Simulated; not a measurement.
# Angle-resolved view of bilayer H-WS2, part 5 of 5

Aim: the bands that angle-resolved photoemission would see on bilayer H-WS2, and the vacuum level.

From the literature, measured:
- Spin–orbit splitting, valence band splitting at K, bilayer, twist angle 11 deg: 400 meV (nano-ARPES; CVD bilayer flake 1b transferred onto epitaxial graphene; 70 K; Bilayer on graphene; splitting at K may include interlayer coupling as well as spin-orbit and twist effects). “Strain and Spin-Orbit Coupling Engineering in Twisted WS2/Graphene Heterobilayer”, 2021, pmc:8625993.
- Band energy, bilayer splitting of the top valence bands at Gamma: 0.66 eV (nanoARPES, EDC fit; bilayer region of CVD island on bilayer graphene/SiC; 300 K; Spectrum from a mixed area with single-layer WS2 also contributing). “Nanoscale patterning of quasiparticle band alignment”, 2019, arxiv:1903.05345.
- Band energy, direct minus indirect gap in bilayer: 300 meV (photoluminescence; exfoliated bilayer from CVT-grown crystal; Difference of direct and indirect PL emission peaks; exciton binding and phonon energies not removed). “Evolution of Electronic Structure in Atomically Thin Sheets of WS2 and WSe2”, 2012, arxiv:1212.5415.

DFT, r2SCAN, plane-wave PAW, default files, scalar-relativistic (the session's first sound run).

So far, gap on the k-mesh (eV): step 2 (the crystal that the slab is cut from) 1.17.

### 6. Core levels by total-energy differences

This step: DFT, r2SCAN, plane-wave PAW, default files, scalar-relativistic.

System of this step: WS2. The cell holds 24 atoms: 16 S and 8 W. Cell: a = 6.339 Å, b = 6.339 Å, c = 24.294 Å, α = 90.0°, β = 90.0°, γ = 120.0°. It derives from WS2. How the cell was made: sheets cut from a layered crystal; 2 sheets. Regions: L1, 4 atoms (4 S); L2, 4 atoms (4 W); L3, 4 atoms (4 S); rest, 12 atoms (8 S and 4 W). Vacuum lies along c.

XPS shifts tell sites apart. Each chosen atom gets a core hole in a self-consistent pass of its own, in a cell repeated 2×2×1 to part the hole from its images.

The input, input.yaml:

```yaml
crystal:
  lattice:
    - [6.3394345602, 0.0, 0.0]
    - [-3.1697172801, 5.4901113747, 0.0]
    - [0.0, 0.0, 24.2936903333]
  atoms:
    - { symbol: S, position: [0.3333333333, 0.1666666667, 0.6920321357] }
    - { symbol: S, position: [0.3333333333, 0.6666666667, 0.6920321357] }
    - { symbol: S, position: [0.8333333333, 0.1666666667, 0.6920321357] }
    - { symbol: S, position: [0.8333333333, 0.6666666667, 0.6920321357] }
    - { symbol: W, position: [0.1666666667, 0.3333333333, 0.627736202] }
    - { symbol: W, position: [0.1666666667, 0.8333333333, 0.627736202] }
    - { symbol: W, position: [0.6666666667, 0.3333333333, 0.627736202] }
    - { symbol: W, position: [0.6666666667, 0.8333333333, 0.627736202] }
    - { symbol: S, position: [0.3333333333, 0.1666666667, 0.5635115086] }
    - { symbol: S, position: [0.3333333333, 0.6666666667, 0.5635115086] }
    - { symbol: S, position: [0.8333333333, 0.1666666667, 0.5635115086] }
    - { symbol: S, position: [0.8333333333, 0.6666666667, 0.5635115086] }
    - { symbol: S, position: [0.0, 0.0, 0.435981262] }
    - { symbol: S, position: [0.0, 0.5, 0.435981262] }
    - { symbol: S, position: [0.5, 0.0, 0.435981262] }
    - { symbol: S, position: [0.5, 0.5, 0.435981262] }
    - { symbol: W, position: [0.3333333333, 0.1666666667, 0.3717377798] }
    - { symbol: W, position: [0.3333333333, 0.6666666667, 0.3717377798] }
    - { symbol: W, position: [0.8333333333, 0.1666666667, 0.3717377798] }
    - { symbol: W, position: [0.8333333333, 0.6666666667, 0.3717377798] }
    - { symbol: S, position: [0.0, 0.0, 0.307453536] }
    - { symbol: S, position: [0.0, 0.5, 0.307453536] }
    - { symbol: S, position: [0.5, 0.0, 0.307453536] }
    - { symbol: S, position: [0.5, 0.5, 0.307453536] }
kpoints:
  mp_grid: { grid: [6, 6, 1] }
scf:
  occupations: { method: fermi_dirac, width: 0.02 }
  n_extra_bands: 8
hamiltonian:
  xc: r2scan
  pseudopotentials: { kind: paw }
output:
  forces: true
  write_potential: true
  volumetric_format: []
  core_levels:
    shells: { W: "4f", S: "2p" }
    counted_from: conduction_bottom
    add_spin: false
```

The run is started by

```bash
dft run input.yaml --threads 2 --pin off --max-ram 4096MiB --backend cpu --events-out ev --progress --plain --runs-dir out
```

Numbers of over 12 decimals in the logs are rounded to 6 here.

The program printed:

```text
[...]
Crystal: 24 atoms, lattice volume = 845.523 Å³
Basis set: ecut = 500 eV, 21467 PW (Γ), exchange–correlation on 192×192×720 points (64 copies of the dense FFT grid, shifted against one another)
Bands: 112, of which v1, the nominal top of the filled ones, is band 104 counted from 1 (103 counted from 0)
Symmetry: 24 space group operations
[...]
k-points: 7 of 36 (time reversal used)
[...]
SCF iter   1: F=—  HF=-97692.407236 eV  |F-HF|=—  |Δ(HF+E_count)|=         —  Δρ=5.84e-3  dr2=2.77e-1  dr2_τ=6.84e-1  ethr=1.77e-3  ⟨swp⟩=8.4  Hψ=3981  notcnv=0
[...]
SCF iter  10: F=-97692.991850 eV  HF=-97692.991851 eV  |F-HF|=1.36e-8  |Δ(HF+E_count)|=   1.54e-9  Δρ=1.04e-6  dr2=3.05e-8  dr2_τ=3.25e-10  ethr=4.81e-11  ⟨swp⟩=14.3  Hψ=7264  notcnv=0
SCF 1 converged in 10 iterations: F = -97692.991850 eV  dr2 = 3.05e-8
[...]
── core hole 1/6: 2p of S 0 ──
── 2p of S 0: 165.377 eV over the cell without the hole, in 13 iterations ──
── core hole 2/6: 4f of W 4 ──
── 4f of W 4: 34.567 eV over the cell without the hole, in 15 iterations ──
── core hole 3/6: 2p of S 8 ──
── 2p of S 8: 165.367 eV over the cell without the hole, in 13 iterations ──
── core hole 4/6: 2p of S 12 ──
── 2p of S 12: 165.355 eV over the cell without the hole, in 12 iterations ──
── core hole 5/6: 4f of W 16 ──
── 4f of W 16: 34.564 eV over the cell without the hole, in 16 iterations ──
── core hole 6/6: 2p of S 20 ──
── 2p of S 20: 165.375 eV over the cell without the hole, in 13 iterations ──
SCF converged after 10 iterations
Free energy (F): -97692.991850 eV
[...]
Internal energy: -97692.991850 eV  (E = F + TS)
E sigma→0 (E₀):  -97692.991850 eV
Fermi energy:    3.746300 eV
[...]
--- Forces (eV/Å), atoms counted from 1 ---
  atom   1  S      0.00000000    -0.00000000     0.02947996
  atom   2  S      0.00000000    -0.00000000     0.02947996
  atom   3  S      0.00000000    -0.00000000     0.02947996
  atom   4  S     -0.00000000    -0.00000000     0.02947996
  atom   5  W      0.00000000     0.00000000     0.04031158
  atom   6  W      0.00000000     0.00000000     0.04031158
  atom   7  W      0.00000000     0.00000000     0.04031158
  atom   8  W      0.00000000     0.00000000     0.04031158
  atom   9  S     -0.00000000    -0.00000000     0.02446120
  atom  10  S      0.00000000    -0.00000000     0.02446120
  atom  11  S     -0.00000000    -0.00000000     0.02446120
  atom  12  S     -0.00000000    -0.00000000     0.02446120
  atom  13  S      0.00000000    -0.00000000    -0.02277202
  atom  14  S     -0.00000000    -0.00000000    -0.02277202
  atom  15  S     -0.00000000    -0.00000000    -0.02277202
  atom  16  S     -0.00000000    -0.00000000    -0.02277202
  atom  17  W     -0.00000000     0.00000000    -0.04211172
  atom  18  W     -0.00000000     0.00000000    -0.04211172
  atom  19  W     -0.00000000     0.00000000    -0.04211172
  atom  20  W     -0.00000000     0.00000000    -0.04211172
  atom  21  S      0.00000000    -0.00000000    -0.02936570
  atom  22  S      0.00000000    -0.00000000    -0.02936570
  atom  23  S      0.00000000    -0.00000000    -0.02936570
  atom  24  S      0.00000000    -0.00000000    -0.02936570
  max |Σ_I F_I| component: 1.32e-5 eV/Å
--- Band table (eV; the first three rows and the last of 7) ---
  k-point 0: bands = [... 100 lower, 1.6287, 1.6287, 2.3429, 3.0113, 5.5938, 5.5938, 5.5938, 5.6372, ... 4 higher]
  k-point 1: bands = [... 100 lower, 1.8432, 1.8432, 2.3082, 2.8569, 5.4707, 5.4798, 5.4798, 5.5314, ... 4 higher]
  k-point 2: bands = [... 100 lower, 1.9400, 1.9400, 2.1027, 2.3704, 5.0346, 5.1565, 5.1565, 5.1863, ... 4 higher]
  k-point 6: bands = [... 100 lower, 1.6807, 1.6807, 2.5226, 2.5811, 4.4969, 4.5461, 4.6124, 4.6124, ... 4 higher]
--- Core levels from the conduction bottom, as differences alone (as output.core_levels.counted_from types it; a hole's nearest image at 6.3 Å) ---
  the holes have no spin, as output.core_levels.add_spin types it
  atom         alike  shell      binding/eV   shift/eV difference/eV images/eV   SCF
  S 0              4     2p               –     +0.000       165.377         –    13
  W 4              4     4f               –     +0.000        34.567         –    15
  S 8              4     2p               –     -0.010       165.367         –    13
  S 12             4     2p               –     -0.022       165.355         –    12
  W 16             4     4f               –     -0.003        34.564         –    16
  S 20             4     2p               –     -0.002       165.375         –    13
  the dataset of S with a 2p hole: scattering error 0.001 eV (0.001 eV in the local channel); free atom: scalar-relativistic, large and small components
  the two lines of S's 2p: 2p1/2 +0.804 eV and 2p3/2 -0.402 eV off its levels, 1 : 2 in strength
  the dataset of W with a 4f hole: scattering error 0.074 eV; outside its bounds: its channels together can move a line by 0.076 eV; free atom: scalar-relativistic, large and small components
  the two lines of W's 4f: 4f5/2 +1.218 eV and 4f7/2 -0.914 eV off its levels, 3 : 4 in strength
```

Run time: 4.5 min. Hardware: 2 threads of AMD EPYC 9R45, shared host; peak memory 3.2 GiB.

Numbers from this step:

```
free energy                                                         : -97692.9919 eV
Fermi energy                                                        : 3.746 eV
symmetry operations                                                 : 24
gap on the k-mesh                                                   : 1.486 eV
ionisation potential, upper face                                    : 5.473 eV
upper vacuum level less the lowest empty level (Kohn–Sham affinity) : 3.987 eV
ionisation potential, lower face                                    : 5.473 eV
```

Levels are total-energy differences with one electron taken from the core. The electron stays in the lowest empty state, so these are excitation energies, not binding energies. The hole's nearest image is 6.3 Å away, and the holes carry no spin, so absolute levels are rough.

```
atom        region  shell  level (eV)  shift (eV)  potential at nucleus, shift (V)     j lines (eV)                 doubts
  S1       layer 1     2p      165.38       +0.00                            -0.05  166.18 / 164.97                      -
  W5       layer 2     4f       34.57       +0.00                            -0.05    35.79 / 33.65  dataset error 0.07 eV
  S9       layer 3     2p      165.37       -0.01                            -0.05  166.17 / 164.96                      -
 S13  other layers     2p      165.35       -0.02                            -0.00  166.16 / 164.95                      -
 W17  other layers     4f       34.56       +0.00                            +0.00    35.78 / 33.65  dataset error 0.07 eV
 S21  other layers     2p      165.38       +0.00                            +0.00  166.18 / 164.97                      -
```

Levels of p, d and f shells are means over their two j lines, weighted by degeneracy; the splitting comes from the atom's own solve. Shifts count from the last listed atom of each element. With the electron kept in the cell, its attraction to the hole differs by site and enters these shifts. A higher potential at the nucleus binds core electrons more tightly, so that column is a rough initial-state shift.

The S 2p lines of the listed atoms alone (other atoms of the cell aren't counted), as Gaussians 0.8 eV wide, no depth weighting. The intensity by S 2p level; read off at these points:

```
S 2p level (eV)  intensity (%)
         163.50        0.00912
         163.60         0.0311
         163.70         0.0967
         163.80          0.278
         163.90          0.730
         164.00           1.76
         164.10           3.89
         164.20           7.88
         164.30           14.6
         164.40           25.0
         164.50           39.0
         164.60           55.9
         164.70           73.5
         164.80           88.7
         164.90           98.1
         164.97          100.0
         165.00           99.5
         165.10           92.8
         165.20           79.7
         165.30           63.5
         165.40           48.0
         165.50           36.2
         165.60           29.6
         165.70           28.7
         165.80           32.3
         165.90           38.5
         166.00           44.9
         166.10           49.2
         166.16           50.1
         166.20           49.9
         166.30           46.6
         166.40           40.0
         166.50           31.4
         166.60           22.7
         166.70           15.0
         166.80           9.11
         166.90           5.07
         167.00           2.59
         167.10           1.21
         167.20          0.520
         167.30          0.205
         167.40         0.0738
         167.50         0.0245
         167.60        0.00744
```

The W 4f lines of the listed atoms alone (other atoms of the cell aren't counted), as Gaussians 0.8 eV wide, no depth weighting. Table of intensity by W 4f level; read off at these points:

```
W 4f level (eV)  intensity (%)
          32.20         0.0109
          32.40          0.113
          32.60          0.829
          32.80           4.32
          33.00           15.9
          33.20           41.3
          33.40           76.0
          33.60           98.8
          33.65          100.0
          33.80           90.9
          34.00           59.2
          34.20           27.2
          34.40           8.89
          34.60           2.21
          34.80           1.47
          35.00           5.27
          35.20           17.1
          35.40           39.6
          35.60           64.7
          35.80           74.9
          36.00           61.3
          36.20           35.5
          36.40           14.5
          36.60           4.20
          36.80          0.862
          37.00          0.125
          37.20         0.0127
```

### 7. Another try

In this try the input is made faulty on purpose, to show what that does.

This step: DFT, r2SCAN, plane-wave PAW, default files, scalar-relativistic; changed: total_charge = 4, scf.max_iter = 100.

System of this step: WS2. The cell holds 6 atoms: 4 S and 2 W. Its edges and angles: a = 3.170 Å, b = 3.170 Å, c = 24.294 Å, α = 90.0°, β = 90.0°, γ = 120.0°. It derives from WS2. How the cell was made: sheets cut from a layered crystal; 2 sheets. Regions: L1, 1 atom (1 S); L2, 1 atom (1 W); L3, 1 atom (1 S); rest, 3 atoms (2 S and 1 W). Vacuum lies along c. The cell carries charge +4.

The input, input.yaml:

```yaml
crystal:
  lattice:
    - [3.1697172801, 0.0, 0.0]
    - [-1.58485864, 2.7450556874, 0.0]
    - [0.0, 0.0, 24.2936903333]
  atoms:
    - { symbol: S, position: [0.6666666667, 0.3333333333, 0.6920321357] }
    - { symbol: W, position: [0.3333333333, 0.6666666667, 0.627736202] }
    - { symbol: S, position: [0.6666666667, 0.3333333333, 0.5635115086] }
    - { symbol: S, position: [0.0, 0.0, 0.435981262] }
    - { symbol: W, position: [0.6666666667, 0.3333333333, 0.3717377798] }
    - { symbol: S, position: [0.0, 0.0, 0.307453536] }
kpoints:
  mp_grid: { grid: [12, 12, 1] }
scf:
  occupations: { method: fermi_dirac, width: 0.02 }
  n_extra_bands: 8
  max_iter: 100
hamiltonian:
  xc: r2scan
  pseudopotentials: { kind: paw }
output:
  forces: true
  write_potential: true
  volumetric_format: []
  dos:
    projected: true
    de: 0.05
    e_range: [-30, 12]
    method: { smearing: { sigma: 0.12, scheme: gaussian } }
total_charge: 4
```

The program printed:

```text
[...]
Crystal: 6 atoms, lattice volume = 211.381 Å³
Basis set: ecut = 500 eV, 5303 PW (Γ), exchange–correlation on 96×96×720 points (64 copies of the dense FFT grid, shifted against one another)
Bands: 32, of which v1, the nominal top of the filled ones, is band 24 counted from 1 (23 counted from 0)
Symmetry: 6 space group operations
[...]
k-points: 19 of 144 (time reversal used)
[...]
SCF iter   1: F=—  HF=-24585.496292 eV  |F-HF|=—  |Δ(HF+E_count)|=         —  Δρ=2.38e-1  dr2=1.22e3  dr2_τ=8.86e0  ethr=1.77e-3  ⟨swp⟩=34.4  Hψ=11075  notcnv=0  defer=6
[...]
SCF iter  21: F=-24374.475808 eV  HF=-24374.475808 eV  |F-HF|=4.69e-9  |Δ(HF+E_count)|=   4.42e-9  Δρ=2.06e-6  dr2=1.67e-8  dr2_τ=1.28e-9  ethr=2.08e-10  ⟨swp⟩=59.2  Hψ=14736  notcnv=0
SCF 1 converged in 21 iterations: F = -24374.475808 eV  dr2 = 1.67e-8
[...]
SCF converged after 21 iterations
Free energy (F): -24374.475808 eV
[...]
Internal energy: -24374.470769 eV  (E = F + TS)
E sigma→0 (E₀):  -24374.473289 eV
Entropy (-TS):   -0.005039 eV (-0.840 meV/atom)
Fermi energy:    -27.231925 eV
[...]
--- Forces (eV/Å), atoms counted from 1 ---
  atom   1  S      0.00000000    -0.00000000    10.34556668
  atom   2  W      0.00000000    -0.00000000     3.51428479
  atom   3  S     -0.00000000     0.00000000    -1.26403262
  atom   4  S      0.00000000     0.00000000     1.23918988
  atom   5  W     -0.00000000     0.00000000    -3.50184964
  atom   6  S     -0.00000000    -0.00000000   -10.33326065
  max |Σ_I F_I| component: 1.02e-4 eV/Å
--- Band table (eV; the first three rows and the last of 19) ---
  k-point 0: bands = [... 20 lower, -28.5792, -28.5792, -28.3629, -27.0074, -25.4666, -25.3779, -23.6142, -23.6142, ... 4 higher]
  k-point 1: bands = [... 20 lower, -28.7697, -28.7529, -28.0101, -26.9267, -25.6199, -25.5905, -23.6947, -23.6420, ... 4 higher]
  k-point 2: bands = [... 20 lower, -29.1858, -29.1650, -27.8501, -27.0864, -26.1366, -26.1299, -23.9236, -23.7136, ... 4 higher]
  k-point 18: bands = [... 20 lower, -29.4717, -29.4428, -28.0752, -28.0615, -26.7994, -26.7936, -25.0006, -24.9971, ... 4 higher]
```

Wall time 20 s (2 threads); peak memory 0.89 GiB.

Residual by cycle:

cycle, log10 residual and a bar from the least value:
```
        1        3.1 ##############################
        3        2.3 ############################
        5        1.6 ##########################
        6        1.5 ##########################
        8        0.5 #######################
       10        0.4 ######################
       12       -0.2 #####################
       14       -1.4 ##################
       16       -3.8 ###########
       17       -4.0 ##########
       19       -6.0 #####
       21       -7.8
```

The run finished. A setting was moved off its sound value on purpose, so it serves as a test and not as the result.

The fault put into the input: a charge that the system can't hold (total_charge = 4).

The two runs compared:

```
                                                                             quantity   this run  sound run  difference
                                                                     free energy (eV)  -24374.48  -24423.25        48.8
                                                         energy at zero smearing (eV)  -24374.47  -24423.25        48.8
                                                                    Fermi energy (eV)    -27.232     3.7464       -31.0
share of occupied states in no projected shell (of the occupied states in the window)     0.0203     0.0129     0.00740
```

The two runs differ clearly in the share of occupied states in no projected shell: 0.0203 of the occupied states in the window against 0.0129 of the occupied states in the window.

### 8. What came out

| Item | Value |
| --- | --- |
| ionisation potential | 5.47 eV |
| electron affinity (Kohn–Sham) | 3.99 eV |
| S core shifts among the listed atoms, from the last listed one | -0.02 to +0.00 eV |

In words: The valence top of bilayer H-WS2 lies 5.47 eV below the vacuum and the lowest empty level 3.99 eV without spin–orbit coupling (5.45 and 4.02 eV with it). The gap on the path is indirect, from Γ to K; with spin–orbit coupling it is indirect, from Γ to K, 1.43 eV. The scalar-relativistic gap is 0.31 eV wider than in the crystal as given, the usual direction, since the bands that disperse along the stacking narrow in few sheets; relaxation of the sheet may add to it. Core shifts: S -0.02 to +0.00 eV. At 1486.7 eV the valence spectrum has its highest listed peaks within 13 eV at 1.3 eV (W 5d), 2.7 eV (W 5d), 3.4 eV (W 5d), 4.1 eV (W 5d) and 5.0 eV (W 5d). The shell named is the one with most of the intensity, cross sections included, not always the one with most states there. With spin-orbit coupling on, the ionisation potential stays within 0.02 eV. No difference from the measured values is worked out, since they weren't matched one to one with these outputs. The slab is slightly polar and has no dipole correction: the values for both faces are one reading in the middle of a sloping vacuum, and the faces differ by about 0.10 eV. The affinity uses the Kohn–Sham gap, which is too small, so the true affinity is lower and the true ionisation potential usually higher.

[Logs are printed without paths, hosts, clocks, repeated set-up lines and the standing remarks that a program may print on its own settings, such as how far it seeks lower states.]

[Hosts, paths, dates, database ids (printed as entryN), source tags and the programs' standing remarks are cut or masked in the printed files.]

[Maps of the electrostatic potential energy from the program leave out the sawtooth potential of an applied field or a dipole correction, so their vacuum need not be flat; work functions include it.]
